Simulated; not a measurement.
# Computed against measured: spin–orbit splitting of the valence top at K, monolayer H-MoSe2, monolayer H-MoTe2 and monolayer H-WS2 and others

How well do semilocal calculations give the spin–orbit splitting of the valence top at K?

Measured values, as the papers print them:
- Monolayer H-MoSe2: 180 meV (valence band splitting at K; ARPES (earlier work)). Quoted in “Electronic Structure, Surface Doping, and Optical Response in Epitaxial WSe2 Thin Films”, 2016, arxiv:1603.06308.
- Monolayer H-MoTe2: 212 meV (valence band spin splitting at K; ARPES, Gaussian fit of EDC). “Direct Measurement of the Electronic Structure and band gap nature of atomic-layer-thick 2H-MoTe2”, 2020, arxiv:2001.05894.
- Monolayer H-WS2: 0.42 eV (valence band splitting at K; k-resolved PEEM (microARPES), EDC fits). “Imaging microscopic electronic contrasts at the interface of single-layer WS2 with oxide and boron nitride substrates”, 2019, arxiv:1903.10400.
- Monolayer H-MoS2: 144 meV (valence band splitting at K; ARPES, EDC fit, hv=31 eV). “Narrow photoluminescence peak of epitaxial MoS2 on graphene/Ir(111)”, 2018, arxiv:1809.01886.

Computed with an electronic-structure code, plane-wave PAW, ideal free-standing sheets or 1×1 slabs, with spin–orbit coupling.

| system | functional | computed (eV) | measured (eV) | difference (eV) |
| --- | --- | --- | --- | --- |
| monolayer H-MoSe2 | PBEsol | 0.19 | 0.18 | +0.01 |
| monolayer H-MoTe2 | PBEsol | 0.22 | 0.21 | +0.01 |
| monolayer H-WS2 | r²SCAN | 0.44 | 0.42 | +0.02 |
| monolayer H-MoTe2 | PBE | 0.22 | 0.21 | +0.01 |
| monolayer H-MoSe2 | PBE | 0.18 | 0.18 | +0.00 |
| monolayer H-MoS2 | PBE | 0.15 | 0.14 | +0.01 |
| monolayer H-MoS2 | r²SCAN | 0.15 | 0.14 | +0.01 |
| monolayer H-WS2 | PBEsol | 0.41 | 0.42 | -0.01 |
| monolayer H-MoS2 | PBEsol | 0.15 | 0.14 | +0.01 |

The mean difference is +0.01 eV and the mean size 0.01 eV; the largest is monolayer H-WS2 with r²SCAN, +0.02 eV. The differences take both signs. Each system has one measurement here, and samples can differ from the ideal cells, sheets by their substrate. The means pool several functionals. Lattices differ between rows (the parent's or relaxed), and band energies follow such strain.

Wall times in the study that this comes from, which may hold more runs than are used here, on shared hosts:

| run | level | formula | atoms | k-mesh | cutoff | hardware | runs | wall time |
| --- | --- | --- | --- | --- | --- | --- | --- | --- |
| relaxation of atoms | PBEsol+D3(BJ) | MoSe2 | 3 | 6×6×1 | 420 eV | 4 threads of Arm Neoverse V2 | 1 | 2.8 s |
| SCF, states at listed k-points, fields at the nuclei and DOS | PBEsol | MoSe2 | 3 | 12×12×1 | 420 eV | 4 threads of Arm Neoverse V2 | 1 | 7.1 s |
| SCF and bands | PBEsol, spin-orbit | MoSe2 | 3 | 12×12×1 | 420 eV | 4 threads of Arm Neoverse V2 | 1 | 52 s |
| relaxation of atoms | PBEsol+D3(BJ) | Te2Mo | 3 | 6×6×1 | 420 eV | 2 threads of Arm Neoverse V2 | 1 | 4.6 s |
| SCF, states at listed k-points, fields at the nuclei and DOS | PBEsol | Te2Mo; WS2 | 3 | 12×12×1 | 420 eV | 2 threads of Arm Neoverse V2 | 2 | 11 to 18 s each |
| SCF and bands | PBEsol, spin-orbit | Te2Mo; WS2 | 3 | 12×12×1 | 420 eV | 2 threads of Arm Neoverse V2 | 2 | 64 s to 2.5 min each |
| relaxation of atoms | r2SCAN+D3(BJ) | WS2 | 3 | 12×12×1 | 500 eV | 2 threads of Arm Neoverse V1 | 1 | 28 s |
| SCF, states at listed k-points, fields at the nuclei and DOS | r2SCAN | WS2 | 3 | 12×12×1 | 500 eV | 2 threads of Arm Neoverse V1 | 1 | 26 s |
| SCF and bands | r2SCAN, spin-orbit | WS2 | 3 | 12×12×1 | 500 eV | 2 threads of Arm Neoverse V1 | 1 | 2.7 min |
| SCF and core-level binding energies | r2SCAN | WS2 | 12 | 6×6×1 | 500 eV | 2 threads of Arm Neoverse V1 | 1 | 2.2 min |
| relaxation of atoms | PBE+D3(BJ) | Te2Mo; MoSe2 | 3 | 6×6×1 | 420 eV | 2 threads of Arm Neoverse V2 | 2 | 4.1 to 4.6 s each |
| SCF, states at listed k-points, fields at the nuclei and DOS | PBE | Te2Mo; MoSe2 | 3 | 12×12×1 | 420 eV | 2 threads of Arm Neoverse V2 | 2 | 14 to 16 s each |
| SCF and bands | PBE, spin-orbit | Te2Mo; MoSe2 | 3 | 12×12×1 | 420 eV | 2 threads of Arm Neoverse V2 | 2 | 98 s to 2.1 min each |
| cell relaxation | PBE+D3(BJ) | MoS2 | 3 | 12×12×1 | 420 eV | 2 threads of Arm Neoverse V1 | 1 | 11 s |
| SCF, states at listed k-points, fields at the nuclei and DOS | PBE | MoS2 | 3 | 12×12×1 | 420 eV | 2 threads of Arm Neoverse V1 | 1 | 13 s |
| SCF and bands | PBE, spin-orbit | MoS2 | 3 | 12×12×1 | 420 eV | 2 threads of Arm Neoverse V1 | 1 | 83 s |
| relaxation of atoms | r2SCAN+D3(BJ) | MoS2 | 3 | 12×12×1 | 500 eV | 2 threads of Arm Neoverse V2 | 1 | 16 s |
| SCF, states at listed k-points, fields at the nuclei and DOS | r2SCAN | MoS2 | 3 | 12×12×1 | 500 eV | 2 threads of Arm Neoverse V2 | 1 | 21 s |
| SCF and bands | r2SCAN, spin-orbit | MoS2 | 3 | 12×12×1 | 500 eV | 2 threads of Arm Neoverse V2 | 1 | 2.3 min |
| cell relaxation | PBEsol+D3(BJ) | WS2 | 3 | 12×12×1 | 420 eV | 2 threads of Arm Neoverse V2 | 1 | 10 s |
| SCF and core-level binding energies | PBEsol | WS2 | 12 | 6×6×1 | 760 eV | 2 threads of Arm Neoverse V2 | 1 | 3 min |
| relaxation of atoms | PBEsol+D3(BJ) | MoS2 | 3 | 12×12×1 | 420 eV | 4 threads of Intel Xeon Platinum 8488C (Sapphire Rapids) | 1 | 4 s |
| SCF, states at listed k-points, fields at the nuclei and DOS | PBEsol | MoS2 | 3 | 12×12×1 | 420 eV | 4 threads of Intel Xeon Platinum 8488C (Sapphire Rapids) | 1 | 5.4 s |
| SCF and bands | PBEsol, spin-orbit | MoS2 | 3 | 12×12×1 | 420 eV | 4 threads of Intel Xeon Platinum 8488C (Sapphire Rapids) | 1 | 28 s |
